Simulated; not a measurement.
# H_Cl in KCl (Fm-3m), charge 0

One charge state (0) of a hydrogen on a lattice site in KCl (Fm-3m), run in a cell of 54 host atoms with 1 Cl taken out and 1 H put in.

Method: plane-wave PAW DFT, PBEsol; relaxation and single points of a defect supercell.

**1. Starting point**

The cell holds 54 atoms: 27 K, 26 Cl and 1 H. Its edges and angles: a = 13.243 Å, b = 13.243 Å, c = 13.243 Å, α = 60.0°, β = 60.0°, γ = 60.0°. It derives from KCl (space group Fm-3m). Nearest the centre at fractional (0.500, 0.500, 0.500): H28 at 0.00 Å, K51 at 3.12 Å, K47 at 3.12 Å, K35 at 3.12 Å, K45 at 3.12 Å, K29 at 3.12 Å, K33 at 3.12 Å, Cl16 at 4.41 Å.

Known beforehand: the electronic dielectric constant, 2.38, and the static one, 5.25, from a response run on this crystal (DFPT, PBEsol) at that run's own cell.

The cell's shortest repeat is 13.2 Å.

**2. Relaxing the atoms, PBEsol**

Random displacements of about 0.05 Å break the site symmetry at the start, so that the relaxation can reach a distorted minimum if there is one. Forces are taken at one point at (¼, ¼, ¼).

Input file q0.relax/input.yaml:

```yaml
crystal:
  lattice:
    - [0.0, 9.36444517, 9.36444517]
    - [9.36444517, 0.0, 9.36444517]
    - [9.36444517, 9.36444517, 0.0]
  atoms:
    - { symbol: K, position: [0.0, 0.0, 0.0] }
    - { symbol: Cl, position: [0.16666667, 0.16666667, 0.16666667] }
    - { symbol: K, position: [0.0, 0.0, 0.33333333] }
    - { symbol: Cl, position: [0.16666667, 0.16666667, 0.5] }
    - { symbol: K, position: [0.0, 0.0, 0.66666667] }
    - { symbol: Cl, position: [0.16666667, 0.16666667, 0.83333333] }
    - { symbol: K, position: [0.0, 0.33333333, 0.0] }
    - { symbol: Cl, position: [0.16666667, 0.5, 0.16666667] }
    - { symbol: K, position: [0.0, 0.33333333, 0.33333333] }
    - { symbol: Cl, position: [0.16666667, 0.5, 0.5] }
    - { symbol: K, position: [0.0, 0.33333333, 0.66666667] }
    - { symbol: Cl, position: [0.16666667, 0.5, 0.83333333] }
    - { symbol: K, position: [0.0, 0.66666667, 0.0] }
    - { symbol: Cl, position: [0.16666667, 0.83333333, 0.16666667] }
    - { symbol: K, position: [0.0, 0.66666667, 0.33333333] }
    - { symbol: Cl, position: [0.16666667, 0.83333333, 0.5] }
    - { symbol: K, position: [0.0, 0.66666667, 0.66666667] }
    - { symbol: Cl, position: [0.16666667, 0.83333333, 0.83333333] }
    - { symbol: K, position: [0.33333333, 0.0, 0.0] }
    - { symbol: Cl, position: [0.5, 0.16666667, 0.16666667] }
    - { symbol: K, position: [0.33333333, 0.0, 0.33333333] }
    - { symbol: Cl, position: [0.5, 0.16666667, 0.5] }
    - { symbol: K, position: [0.33333333, 0.0, 0.66666667] }
    - { symbol: Cl, position: [0.5, 0.16666667, 0.83333333] }
    - { symbol: K, position: [0.33333333, 0.33333333, 0.0] }
    - { symbol: Cl, position: [0.5, 0.5, 0.16666667] }
    - { symbol: K, position: [0.33333333, 0.33333333, 0.33333333] }
    - { symbol: H, position: [0.5, 0.5, 0.5] }
    - { symbol: K, position: [0.33333333, 0.33333333, 0.66666667] }
    - { symbol: Cl, position: [0.5, 0.5, 0.83333333] }
    - { symbol: K, position: [0.33333333, 0.66666667, 0.0] }
    - { symbol: Cl, position: [0.5, 0.83333333, 0.16666667] }
    - { symbol: K, position: [0.33333333, 0.66666667, 0.33333333] }
    - { symbol: Cl, position: [0.5, 0.83333333, 0.5] }
    - { symbol: K, position: [0.33333333, 0.66666667, 0.66666667] }
    - { symbol: Cl, position: [0.5, 0.83333333, 0.83333333] }
    - { symbol: K, position: [0.66666667, 0.0, 0.0] }
    - { symbol: Cl, position: [0.83333333, 0.16666667, 0.16666667] }
    - { symbol: K, position: [0.66666667, 0.0, 0.33333333] }
    - { symbol: Cl, position: [0.83333333, 0.16666667, 0.5] }
    - { symbol: K, position: [0.66666667, 0.0, 0.66666667] }
    - { symbol: Cl, position: [0.83333333, 0.16666667, 0.83333333] }
    - { symbol: K, position: [0.66666667, 0.33333333, 0.0] }
    - { symbol: Cl, position: [0.83333333, 0.5, 0.16666667] }
    - { symbol: K, position: [0.66666667, 0.33333333, 0.33333333] }
    - { symbol: Cl, position: [0.83333333, 0.5, 0.5] }
    - { symbol: K, position: [0.66666667, 0.33333333, 0.66666667] }
    - { symbol: Cl, position: [0.83333333, 0.5, 0.83333333] }
    - { symbol: K, position: [0.66666667, 0.66666667, 0.0] }
    - { symbol: Cl, position: [0.83333333, 0.83333333, 0.16666667] }
    - { symbol: K, position: [0.66666667, 0.66666667, 0.33333333] }
    - { symbol: Cl, position: [0.83333333, 0.83333333, 0.5] }
    - { symbol: K, position: [0.66666667, 0.66666667, 0.66666667] }
    - { symbol: Cl, position: [0.83333333, 0.83333333, 0.83333333] }
  host:
    repeats: [3, 3, 3]
    atoms:
      - { symbol: K, position: [0.0, 0.0, 0.0] }
      - { symbol: Cl, position: [0.5, 0.5, 0.5] }
basis:
  ecutwfc: 420
  xc_grid: 2
hamiltonian:
  xc: pbesol
kpoints:
  mp_grid: { grid: [1, 1, 1], shift: [0.25, 0.25, 0.25] }
scf:
  occupations: { method: fixed }
  max_iter: 80
output:
  forces: true
  charged_corrections:
    epsilon: 2.38
    static_epsilon: 5.25
    defect_position: [0.5, 0.5, 0.5]
relax:
  f_tol: 0.02
  max_steps: 80
  random_displacement: { amplitude: 0.05, seed: 4317 }
checkpoint:
  write: "../q0.relax.run"
  compress: false
  write_wavefunctions: true
  write_every: 100000
```

Command:

```bash
dft run input.yaml --threads 4 --pin off --max-ram 14131MiB --backend cpu --events-out ev --progress --plain --runs-dir out
```

Numbers of over 12 decimals in the logs are rounded to 6 here.

Log:

```text
[... repeated set-up lines and file paths are left out, and long positions are rounded to six places ...]
Engine: dft, aarch64-unknown-linux-gnu
Pseudopotentials: kind: paw
Pseudopotential: K, paw, valence charge 9, recommended cutoff 420 eV (normal), K.paw
Pseudopotential: Cl, paw, valence charge 7, recommended cutoff 420 eV (normal), Cl.paw
Pseudopotential: H, paw, valence charge 1, recommended cutoff 420 eV (normal), H.paw
Functional definition: PBEsol
  exchange = pbesol_x
  correlation = pbesol_c
Crystal: 54 atoms, lattice volume = 1642.389 Å³
Basis set: ecut = 420 eV, 32143 PW (Γ), exchange–correlation on 180×180×180 points (8 copies of the dense FFT grid, shifted against one another)
Bands: 267, of which v1, the nominal top of the filled ones, is band 213 counted from 1 (212 counted from 0)
Symmetry: 1 space group operations
k-points: 1
Non-local potential: K, projectors of the file, l = 0: 3, l = 1: 2, l = 2: 2
Non-local potential: Cl, projectors of the file, l = 0: 2, l = 1: 2, l = 2: 2
Non-local potential: H, projectors of the file, l = 0: 2, l = 1: 1
PAW form: soft (Blöchl's): semilocal exchange-correlation on the pseudo side does not see the compensation charge
PAW frozen core: K, regenerated for the run's functional, and the local potential with it (the file was generated under x = pbe(κ = 0.804, μ = 0.219515), c = pbe(β = 0.066725))
PAW frozen core: Cl, regenerated for the run's functional, and the local potential with it (the file was generated under x = pbe(κ = 0.804, μ = 0.219515), c = pbe(β = 0.066725))
PAW one-centre angular grid: K, 110 points (default); XC on 64 Gauss nodes
PAW one-centre angular grid: Cl, 110 points (default); XC on 64 Gauss nodes
PAW one-centre angular grid: H, 110 points (default); XC on 64 Gauss nodes
Initial density: superposition of atomic densities (neutral atoms: chi_scale 0, normalization atom), corrected by the library's trained network
Initial wavefunctions: pseudopotential atomic-orbital guess
Functional: x = pbesol(κ = 0.804, μ = 0.123457), c = pbesol(β = 0.046)
SCF iter   1: F=—  HF=-68631.124703 eV  |F-HF|=—  |Δ(HF+E_count)|=         —  Δρ=3.40e-3  dr2=2.74e-1  ethr=1.77e-3  ⟨swp⟩=7.0  Hψ=759  notcnv=0  defer=52
preconditioner: auto → Resta (q_TF=auto, 2.179 Å⁻¹)  ε∞=2.5  [insulator: Δε(μ)=3.553 eV  Ē_g=14.436 eV  n_scr=282 (ndim 8)  ℏωp=17.7 eV  f_vac=0.084  ε∞_Penn≈2.5]
SCF iter   2: F=—  HF=-68631.047315 eV  |F-HF|=—  |Δ(HF+E_count)|=   7.74e-2  Δρ=1.28e-3  dr2=3.28e-2  ethr=6.43e-5  ⟨swp⟩=5.0  Hψ=367  notcnv=0  defer=53
SCF iter   3: F=—  HF=-68631.040450 eV  |F-HF|=—  |Δ(HF+E_count)|=   6.86e-3  Δρ=4.13e-4  dr2=3.35e-3  ethr=7.70e-6  ⟨swp⟩=5.0  Hψ=429  notcnv=0  defer=52
SCF iter   4: F=—  HF=-68631.037925 eV  |F-HF|=—  |Δ(HF+E_count)|=   2.53e-3  Δρ=6.70e-5  dr2=1.13e-4  ethr=7.85e-7  ⟨swp⟩=2.0  Hψ=347  notcnv=0  defer=52
SCF iter   5: F=—  HF=-68631.038049 eV  |F-HF|=—  |Δ(HF+E_count)|=   1.24e-4  Δρ=2.09e-5  dr2=7.52e-6  ethr=2.65e-8  ⟨swp⟩=2.0  Hψ=373  notcnv=0  defer=52
SCF iter   6: F=-68631.038064 eV  HF=-68631.038064 eV  |F-HF|=1.10e-7  |Δ(HF+E_count)|=   1.47e-5  Δρ=7.01e-6  dr2=7.59e-7  ethr=1.76e-9  ⟨swp⟩=4.0  Hψ=694  notcnv=0
SCF 1 converged in 6 iterations: F = -68631.038064 eV  dr2 = 7.59e-7
  greatest PAW one-centre occupation: 0.987 electrons in one spin orbital (limit 2), on the K atom at site 50 (counted from 0), in its partial waves of l = 0
relax step   1: F+E_penalty+E_count = -68631.03806422 eV  Δ(F+E_penalty+E_count) = +0.000e0 eV  max|allowed force component| = 1.794e-1 eV/Å  Δτ_max = 0.0000 Å  (6 SCF iters, dr2 threshold 1.00e-5 eV, accepted)
[... the SCF cycles and remarks between the steps are left out from here to the last step ...]
relax step   2: F+E_penalty+E_count = -68631.16862673 eV  Δ(F+E_penalty+E_count) = -1.306e-1 eV  max|allowed force component| = 6.244e-2 eV/Å  Δτ_max = 0.0958 Å  (6 SCF iters, dr2 threshold 2.01e-6 eV, accepted)
SCF iter   1: F=—  HF=-68631.205907 eV  |F-HF|=—  |Δ(HF+E_count)|=         —  Δρ=1.19e-3  dr2=3.46e-2  ethr=1.52e-4  ⟨swp⟩=5.0  Hψ=454  notcnv=0  defer=52
SCF iter   2: F=—  HF=-68631.195577 eV  |F-HF|=—  |Δ(HF+E_count)|=   1.03e-2  Δρ=4.59e-4  dr2=5.60e-3  ethr=8.13e-6  ⟨swp⟩=5.0  Hψ=449  notcnv=0  defer=52
SCF iter   3: F=—  HF=-68631.193947 eV  |F-HF|=—  |Δ(HF+E_count)|=   1.63e-3  Δρ=1.26e-4  dr2=2.47e-4  ethr=1.31e-6  ⟨swp⟩=2.0  Hψ=379  notcnv=0  defer=52
SCF iter   4: F=—  HF=-68631.193925 eV  |F-HF|=—  |Δ(HF+E_count)|=   2.22e-5  Δρ=2.56e-5  dr2=1.77e-5  ethr=5.79e-8  ⟨swp⟩=2.0  Hψ=430  notcnv=0  defer=52
SCF iter   5: F=—  HF=-68631.191040 eV  |F-HF|=—  |Δ(HF+E_count)|=   2.88e-3  Δρ=8.06e-6  dr2=1.16e-6  ethr=4.15e-9  ⟨swp⟩=2.0  Hψ=427  notcnv=0  defer=52
SCF iter   6: F=-68631.191042 eV  HF=-68631.191042 eV  |F-HF|=3.81e-9  |Δ(HF+E_count)|=   1.85e-6  Δρ=2.08e-6  dr2=8.56e-8  ethr=2.35e-11  ⟨swp⟩=5.0  Hψ=858  notcnv=0
SCF 3 converged in 6 iterations: F = -68631.191042 eV  dr2 = 8.56e-8
relax step   3: F+E_penalty+E_count = -68631.19104205 eV  Δ(F+E_penalty+E_count) = -2.242e-2 eV  max|allowed force component| = 6.943e-3 eV/Å  Δτ_max = 0.0461 Å  (6 SCF iters, accepted)
NSCF: frozen V_eff on 1 k-points
the band table was solved once a step of the walk had ended and its energy, with any forces and stress, was formed, with the checks that follow a solve (1369 applications of the Hamiltonian). They found nothing against the state; [...]
SCF converged after 6 iterations
Free energy (F): -68631.191042 eV
Harris-Foulkes:  -68631.191042 eV  (|F-HF|=3.81e-9)
Internal energy: -68631.191042 eV  (E = F + TS)
E sigma→0 (E₀):  -68631.191042 eV
Fermi energy:    2.574541 eV
--- Per-component energies (eV) ---
  E_band       = -3505.679743
  E_kinetic    = 11065.808665
  E_local      = -22280.715703  (includes V_loc(G=0)·N_el)
  E_nonlocal   = 1117.541708
  E_hartree    = 7459.878450
  E_xc         = -6381.664793
  E_vxc        = -7603.800271  (∫ρ·V_xc dr)
  E_paw        = -37256.651161  (= ΣΔE_a)
  E_vpaw       = -724.271208  (= ΣTr[D̂ρ^β])
  E_aug_tail   = 0.001333  (compensation charges beyond the density's cutoff)
  E_ewald      = -22360.341675
  E_core_change = 4.952134  (= ΣΔE_core)
  E_smearing   = -0.000000  (= −TS)
  E_closure    = 0.000000  (closes the sum)
  Σ components = -68631.191042   (vs F -68631.191042, Δ=0.00e0)
--- Forces (eV/Å), atoms counted from 1 ---
  atom   1  K      0.00009025     0.00049588    -0.00347335
  atom   2  Cl     0.00082405     0.00182269     0.00109073
  [... 9 atoms left out ...]
  atom  12  Cl    -0.00056139    -0.00063362     0.00007198
  [... 15 atoms left out ...]
  atom  28  H      0.00224912    -0.00064186     0.00504394
  atom  29  K      0.00205905     0.00034135     0.00015294
  atom  30  Cl    -0.00023872     0.00168995    -0.00225233
  [... 1 atom left out ...]
  atom  32  Cl    -0.00211641    -0.00329393     0.00381316
  atom  33  K      0.00475026     0.00017909     0.00230932
  [... 1 atom left out ...]
  atom  35  K     -0.00442059    -0.00124172    -0.00294400
  [... 9 atoms left out ...]
  atom  45  K      0.00185593     0.00219277     0.00022710
  [... 1 atom left out ...]
  atom  47  K      0.00182488     0.00388779     0.00062749
  [... 3 atoms left out ...]
  atom  51  K     -0.00164270     0.00113592    -0.00571192
  [... 3 atoms left out ...]
  max |Σ_I F_I| component: 2.26e-4 eV/Å
--- Band table (eV) ---
  k-point 0: bands = ["-26.1917", "-26.1871", "-26.1864", "-26.1858", [... 259 left out ...] "9.2956", "9.3005", "9.3011", "9.6132"]
--- Relaxed structure (3 steps of the walk, 3 accepted, 0 SCFs on fresh bases) ---
  F+E_penalty+E_count = -68631.19104205 eV   max|allowed force component| = 6.943e-3 eV/Å
  atoms:
    - { symbol: K, position: [-9.2493104239255e-5, 0.000654, 0.000183] }
    - { symbol: Cl, position: [0.166365, 0.167089, 0.167145] }
    [... 9 atoms left out ...]
    - { symbol: Cl, position: [0.167404, 0.500352, 0.832885] }
    [... 15 atoms left out ...]
    - { symbol: H, position: [0.499524, 0.499505, 0.500794] }
    - { symbol: K, position: [0.338379, 0.339120, 0.661716] }
    - { symbol: Cl, position: [0.499688, 0.500595, 0.832727] }
    [... 1 atom left out ...]
    - { symbol: Cl, position: [0.499625, 0.832572, 0.168341] }
    - { symbol: K, position: [0.338402, 0.661578, 0.338943] }
    [... 1 atom left out ...]
    - { symbol: K, position: [0.338085, 0.662062, 0.662176] }
    [... 9 atoms left out ...]
    - { symbol: K, position: [0.661168, 0.338951, 0.338860] }
    [... 1 atom left out ...]
    - { symbol: K, position: [0.660836, 0.339406, 0.661627] }
    [... 3 atoms left out ...]
    - { symbol: K, position: [0.661479, 0.662246, 0.338591] }
    [... 3 atoms left out ...]
```

The job ended after 61 s (4 threads of Arm Neoverse V1, shared host; peak memory 2.5 GiB; 3.9 min of CPU time).

The steps of the relaxation:

| step | energy less that of the first step (eV) | largest force component (eV/Å) |
| --- | --- | --- |
| 1 | 0.0000 | 0.1794 |
| 2 | -0.1306 | 0.0624 |
| 3 | -0.1530 | 0.0069 |

The atoms that moved most (Å, from the sites as typed, ahead of the random displacement, the mean shift of all atoms taken out):

| atom | dx | dy | dz | length |
| --- | --- | --- | --- | --- |
| K47 | 0.002 | -0.103 | 0.001 | 0.103 |
| K29 | 0.000 | -0.001 | 0.100 | 0.100 |
| K33 | -0.003 | 0.099 | -0.002 | 0.099 |
| K45 | 0.096 | -0.001 | 0.000 | 0.096 |
| K35 | -0.093 | 0.001 | 0.000 | 0.093 |
| K51 | 0.000 | -0.001 | -0.092 | 0.092 |
| Cl6 | 0.000 | -0.001 | 0.029 | 0.029 |
| Cl18 | -0.026 | -0.001 | 0.002 | 0.027 |

The largest force component ends at 0.0069 eV/Å, within the tolerance of 0.02 eV/Å. The energy fell by 0.15 eV, counted from the randomly displaced start.

Neighbours of H28 at the end:

| atom | distance (Å) |
| --- | --- |
| K29 | 3.011 |
| K47 | 3.017 |
| K45 | 3.020 |
| K33 | 3.024 |
| K35 | 3.034 |
| K51 | 3.041 |
| Cl22 | 4.389 |
| Cl40 | 4.393 |
| Cl24 | 4.394 |
| Cl10 | 4.395 |
| Cl12 | 4.398 |
| Cl26 | 4.399 |
| Cl44 | 4.404 |
| Cl30 | 4.404 |
| Cl16 | 4.404 |
| Cl34 | 4.406 |

(Continued in part 2 of 2.)

[Logs are printed without paths, hosts, clocks, repeated set-up lines and the standing remarks that a program may print on its own settings, such as how far it seeks lower states.]

[Hosts, paths, dates, database ids (printed as entryN), source tags and the programs' standing remarks are cut or masked in the printed files.]

[A defect's name tells the site on which it was built; relaxed atoms can leave that site.]

[For some hosts the program warned that the k-mesh of the response run may be too coarse for force constants and the static dielectric constant; such warnings are not shown here.]
